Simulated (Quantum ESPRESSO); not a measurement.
**Collinear magnetic orders of SrCo2As2 with Quantum ESPRESSO**

A self-consistent run ends on one state, which hangs on the start. Several orders of SrCo2As2 are started in Quantum ESPRESSO and their energies compared.

Main program and level: Quantum ESPRESSO 7.5; PBE; plane waves with GBRV 1.5 PBE potentials, no spin-orbit coupling.

**1. The structure**

Symmetry: I4/mmm, No. 139, tetragonal system. The conventional cell has a = 3.982 Å, b = 3.982 Å, c = 11.449 Å, α = 90.00°, β = 90.00°, γ = 90.00°. Sr has 8 As at 3.29 Å and 8 Co at 3.49 Å nearest. Nearest to Co lie 4 As at 2.30 Å and 4 Co at 2.82 Å and 4 Sr at 3.49 Å. As has 4 Co at 2.30 Å and 4 Sr at 3.29 Å nearest. Farther neighbours are not listed.

The cell comes from Materials Project 2023-11-01, a database of computed structures, and need not be the stable phase.

**2. Start 1: ferro ++**

The signs are those of the starting moments on the seeded atoms, the atoms that are given a moment.

ASE passes magmoms on as starting_magnetization. pw.x reads values of 1 or more as Bohr magnetons; where all are smaller, it reads them as fractions of the valence charge.

The input, pw.py:

```python
from ase import Atoms
from ase.calculators.espresso import Espresso, EspressoProfile

atoms = Atoms(['Sr', 'Co', 'Co', 'As', 'As'],
    cell=[[-1.9907573, 1.9907573, 5.72436318],
         [1.9907573, -1.9907573, 5.72436318],
         [1.9907573, 1.9907573, -5.72436318]],
    scaled_positions=[[0.0, 0.0, 0.0],
         [0.75, 0.25, 0.5],
         [0.25, 0.75, 0.5],
         [0.35135471, 0.35135471, 0.0],
         [0.64864529, 0.64864529, 0.0]],
    pbc=True,
    magmoms=[0.0, 2.0, 2.0, 0.0, 0.0])
input_data = {
    'control': {'calculation': 'scf', 'prefix': 'pwscf', 'outdir': './tmp', 'disk_io': 'nowf', 'tprnfor': True, 'tstress': True},
    'system': {'ecutwfc': 40.0, 'ecutrho': 280.0, 'nbnd': 39, 'occupations': 'smearing', 'smearing': 'fd', 'degauss': 0.00734986, 'nspin': 2},
    'electrons': {'conv_thr': 1e-08, 'electron_maxstep': 150, 'mixing_beta': 0.3},
}
atoms.calc = Espresso(
    profile=EspressoProfile(command='mpirun -n 4 pw.x -nk 4', pseudo_dir='pseudo'),
    pseudopotentials={'Sr': 'sr_pbe_v1.uspp.F.UPF', 'As': 'as_pbe_v1.uspp.F.UPF', 'Co': 'co_pbe_v1.2.uspp.F.UPF'},
    input_data=input_data,
    kpts=(10, 10, 10),
    koffset=(0, 0, 0))
atoms.get_potential_energy()
energy = atoms.calc.results['free_energy']
print(f'free energy: {energy:.6f} eV')
print('site moments (muB):', atoms.get_magnetic_moments().round(3))
```

Launch:

```bash
$ OMP_NUM_THREADS=1 python3 pw.py > pw.log
```

Log:

```text
free energy: -10175.385234 eV
site moments (muB): [ 0.011  0.538  0.538 -0.001 -0.001]

--- espresso.pwo ---
Program PWSCF v.7.5 starts

Warning: card &CELL ignored
Warning: card &FCP ignored
Warning: card &RISM ignored

     Message from routine setup:
     using ibrav=0 with symmetry is DISCOURAGED, use correct ibrav instead

     K-points division:     npool     =       4
     Subspace diagonalization in iterative solution of the eigenvalue problem:

     G-vector sticks info
     --------------------
     sticks:   dense  smooth     PW     G-vecs:    dense   smooth      PW
     Sum        2573    1471    525                48449    20951    4441

     Using Slab Decomposition

     bravais-lattice index     =            0
     lattice parameter (alat)  =      12.0550  a.u.
     unit-cell volume          =     612.3792 (a.u.)^3
     number of atoms/cell      =            5
     number of atomic types    =            3
     number of electrons       =        54.00
     number of Kohn-Sham states=           39
     kinetic-energy cutoff     =      40.0000  Ry
     charge density cutoff     =     280.0000  Ry
     scf convergence threshold =      1.0E-08
     mixing beta               =       0.3000
     number of iterations used =            8  plain     mixing
     Exchange-correlation= SLA  PW   PBE  PBE
                           (   1   4   3   4   0   0   0)

     celldm(1)=  12.054996  celldm(2)=   0.000000  celldm(3)=   0.000000
     celldm(4)=   0.000000  celldm(5)=   0.000000  celldm(6)=   0.000000

     crystal axes: (cart. coord. in units of alat)
               a(1) = (  -0.312069   0.312069   0.897344 )
               a(2) = (   0.312069  -0.312069   0.897344 )
               a(3) = (   0.312069   0.312069  -0.897344 )

     reciprocal axes: (cart. coord. in units 2 pi/alat)
               b(1) = (  0.000000  1.602212  0.557200 )
               b(2) = (  1.602212  0.000000  0.557200 )
               b(3) = (  1.602212  1.602212  0.000000 )

     PseudoPot. # 1 for Sr read from file:
     sr_pbe_v1.uspp.F.UPF
     Pseudo is Ultrasoft + core correction, Zval = 10.0
     Generated by new atomic code, or converted to UPF format
     Using radial grid of  883 points,  6 beta functions with:
                l(1) =   0
                l(2) =   0
                l(3) =   1
                l(4) =   1
                l(5) =   2
                l(6) =   2
     Q(r) pseudized with  6 coefficients,  rinner =    1.400   1.400   1.400
                                                       1.400   1.400

     PseudoPot. # 2 for Co read from file:
     co_pbe_v1.2.uspp.F.UPF
     Pseudo is Ultrasoft + core correction, Zval = 17.0
     Generated by new atomic code, or converted to UPF format
     Using radial grid of  863 points,  6 beta functions with:
                l(1) =   0
                l(2) =   0
                l(3) =   1
                l(4) =   1
                l(5) =   2
                l(6) =   2
     Q(r) pseudized with  8 coefficients,  rinner =    1.200   1.200   1.200
                                                       1.200   1.200

     PseudoPot. # 3 for As read from file:
     as_pbe_v1.uspp.F.UPF
     Pseudo is Ultrasoft + core correction, Zval =  5.0
     Generated by new atomic code, or converted to UPF format
     Using radial grid of  875 points,  6 beta functions with:
                l(1) =   0
                l(2) =   0
                l(3) =   1
                l(4) =   1
                l(5) =   2
                l(6) =   2
     Q(r) pseudized with  8 coefficients,  rinner =    1.300   1.300   1.300
                                                       1.300   1.300

     atomic species   valence    mass     pseudopotential
     Sr               10.00    87.62000     Sr( 1.00)
     Co               17.00    58.93319     Co( 1.00)
     As                5.00    74.92159     As( 1.00)

     Starting magnetic structure
     atomic species   magnetization
     Sr              0.000
     Co              0.118
     As              0.000

     16 Sym. Ops., with inversion, found

   Cartesian axes

     site n.     atom                  positions (alat units)
         1        Sr     tau(   1) = (   0.0000000   0.0000000   0.0000000  )
         2        Co     tau(   2) = (   0.0000000   0.3120686   0.4486720  )
         3        Co     tau(   3) = (   0.3120686   0.0000000   0.4486720  )
         4        As     tau(   4) = (   0.0000000  -0.0000000   0.6305721  )
         5        As     tau(   5) = (  -0.0000000   0.0000000   1.1641160  )

     number of k points=   102  Fermi-Dirac smearing, width (Ry)=  0.0073

     Number of k-points >= 100: set verbosity='high' to print them.

     Dense  grid:    48449 G-vectors     FFT dimensions: (  72,  72,  72)

     Smooth grid:    20951 G-vectors     FFT dimensions: (  50,  50,  50)

     Check: negative core charge=   -0.000012
     Generating pointlists ...
     new r_m :   0.2127 (alat units)  2.5644 (a.u.) for type    1
     new r_m :   0.1490 (alat units)  1.7962 (a.u.) for type    2
     new r_m :   0.1490 (alat units)  1.7962 (a.u.) for type    3

     Initial potential from superposition of free atoms

     starting charge      51.9658, renormalised to      54.0000

     negative rho (up, down):  3.312E-02 3.312E-02
     Starting wfcs are   47 randomized atomic wfcs

     Self-consistent Calculation

     iteration #  1     ecut=    40.00 Ry     beta= 0.30
     Davidson diagonalization with overlap
     ethr =  1.00E-02,  avg # of iterations =  3.3

     negative rho (up, down):  3.245E-02 3.244E-02

     total energy              =    -740.74393248 Ry
     estimated scf accuracy    <      19.45506794 Ry

     total magnetization       =     2.07 Bohr mag/cell
     absolute magnetization    =     2.76 Bohr mag/cell

     iteration #  2     ecut=    40.00 Ry     beta= 0.30
     Davidson diagonalization with overlap
     ethr =  1.00E-02,  avg # of iterations =  3.0

     negative rho (up, down):  3.220E-02 3.220E-02

     total energy              =    -746.67453882 Ry
     estimated scf accuracy    <      27.29822716 Ry

     total magnetization       =     0.16 Bohr mag/cell
     absolute magnetization    =     0.22 Bohr mag/cell

     iteration #  3     ecut=    40.00 Ry     beta= 0.30
     Davidson diagonalization with overlap
     ethr =  1.00E-02,  avg # of iterations =  2.0

     negative rho (up, down):  3.211E-02 3.211E-02

     total energy              =    -747.18580333 Ry
     estimated scf accuracy    <       2.92450594 Ry

     total magnetization       =     0.86 Bohr mag/cell
     absolute magnetization    =     1.11 Bohr mag/cell

     [... further iterations left out ...]

     iteration # 14     ecut=    40.00 Ry     beta= 0.30
     Davidson diagonalization with overlap
     ethr =  1.14E-08,  avg # of iterations =  2.0

     negative rho (up, down):  3.291E-02 3.292E-02

     total energy              =    -747.87708471 Ry
     estimated scf accuracy    <       0.00000138 Ry

     total magnetization       =     1.11 Bohr mag/cell
     absolute magnetization    =     1.22 Bohr mag/cell

     iteration # 15     ecut=    40.00 Ry     beta= 0.30
     Davidson diagonalization with overlap
     ethr =  2.56E-09,  avg # of iterations =  3.5

     negative rho (up, down):  3.291E-02 3.292E-02

     total energy              =    -747.87708517 Ry
     estimated scf accuracy    <       0.00000246 Ry

     total magnetization       =     1.10 Bohr mag/cell
     absolute magnetization    =     1.21 Bohr mag/cell

     iteration # 16     ecut=    40.00 Ry     beta= 0.30
     Davidson diagonalization with overlap
     ethr =  2.56E-09,  avg # of iterations =  2.2

     negative rho (up, down):  3.291E-02 3.292E-02

     total energy              =    -747.87708583 Ry
     estimated scf accuracy    <       0.00000024 Ry

     total magnetization       =     1.10 Bohr mag/cell
     absolute magnetization    =     1.21 Bohr mag/cell

     iteration # 17     ecut=    40.00 Ry     beta= 0.30
     Davidson diagonalization with overlap
     ethr =  4.51E-10,  avg # of iterations =  3.2

     negative rho (up, down):  3.291E-02 3.292E-02

     Magnetic moment per site  (integrated on atomic sphere of radius R)
     atom   1 (R=0.213)  charge=  8.2883  magn=  0.0108
     atom   2 (R=0.149)  charge= 15.2649  magn=  0.5376
     atom   3 (R=0.149)  charge= 15.2649  magn=  0.5376
     atom   4 (R=0.149)  charge=  2.3837  magn= -0.0014
     atom   5 (R=0.149)  charge=  2.3837  magn= -0.0014

     End of self-consistent calculation

     Number of k-points >= 100: set verbosity='high' to print the bands.

     the Fermi energy is    11.5411 ev

!    total energy              =    -747.87708588 Ry
     estimated scf accuracy    <          9.0E-09 Ry
     smearing contrib. (-TS)   =      -0.00827375 Ry
     internal energy E=F+TS    =    -747.86881213 Ry

     The total energy is F=E-TS. E is the sum of the following terms:
     one-electron contribution =    -570.21211455 Ry
     hartree contribution      =     309.21162800 Ry
     xc contribution           =    -147.11158947 Ry
     ewald contribution        =    -339.75673611 Ry

     total magnetization       =     1.10 Bohr mag/cell
     absolute magnetization    =     1.21 Bohr mag/cell

     convergence has been achieved in  17 iterations

     negative rho (up, down):  3.291E-02 3.292E-02

     Forces acting on atoms (cartesian axes, Ry/au):

     atom    1 type  1   force =     0.00000000    0.00000000    0.00000000
     atom    2 type  2   force =     0.00000000    0.00000000    0.00000000
     atom    3 type  2   force =    -0.00000000    0.00000000    0.00000000
     atom    4 type  3   force =    -0.00000000   -0.00000000    0.02613214
     atom    5 type  3   force =     0.00000000    0.00000000   -0.02613214

     Total force =     0.036956     Total SCF correction =     0.000028

     Computing stress (Cartesian axis) and pressure

     negative rho (up, down):  3.291E-02 3.292E-02
          total   stress  (Ry/bohr**3)                   (kbar)     P=       27.45
   0.00018303   0.00000000  -0.00000000           26.93        0.00       -0.00
   0.00000000   0.00018303   0.00000000            0.00       26.93        0.00
  -0.00000000   0.00000000   0.00019369           -0.00        0.00       28.49

=------------------------------------------------------------------------------=
   JOB DONE.
=------------------------------------------------------------------------------=
```

The job ended after 4.5 min (4 MPI ranks of Arm Neoverse V2, shared host; peak memory 1.1 GiB).

Spin moment in the atom's sphere by atom:

| atom | spin moment in the atom's sphere (μB) |
| --- | --- |
| Sr1 | 0.011 |
| Co2 | 0.538 |
| Co3 | 0.538 |
| As4 | -0.001 |
| As5 | -0.001 |

Read from the output:

| Item | Value |
| --- | --- |
| smearing term TS | 0.1126 eV |
| pressure | 2.745 GPa |
| magnetization | 1.096 μB |
| absolute magnetization | 1.207 μB |
| final state | ferromagnetic |

(Continued in part 2 of 2.)

[Logs and program files are shortened in this print: banners, set-up blocks, solver, clock and traceback lines can be left out without a mark of their own.]

[Logs are printed without paths, hosts, clocks, repeated set-up lines and the standing remarks that a program may print on its own settings, such as how far it seeks lower states.]

[Hosts, paths, dates, database ids (printed as entryN), source tags and the programs' standing remarks are cut or masked in the printed files.]

[Where a cell is said to come from a database of computed structures, the database is the Materials Project.]
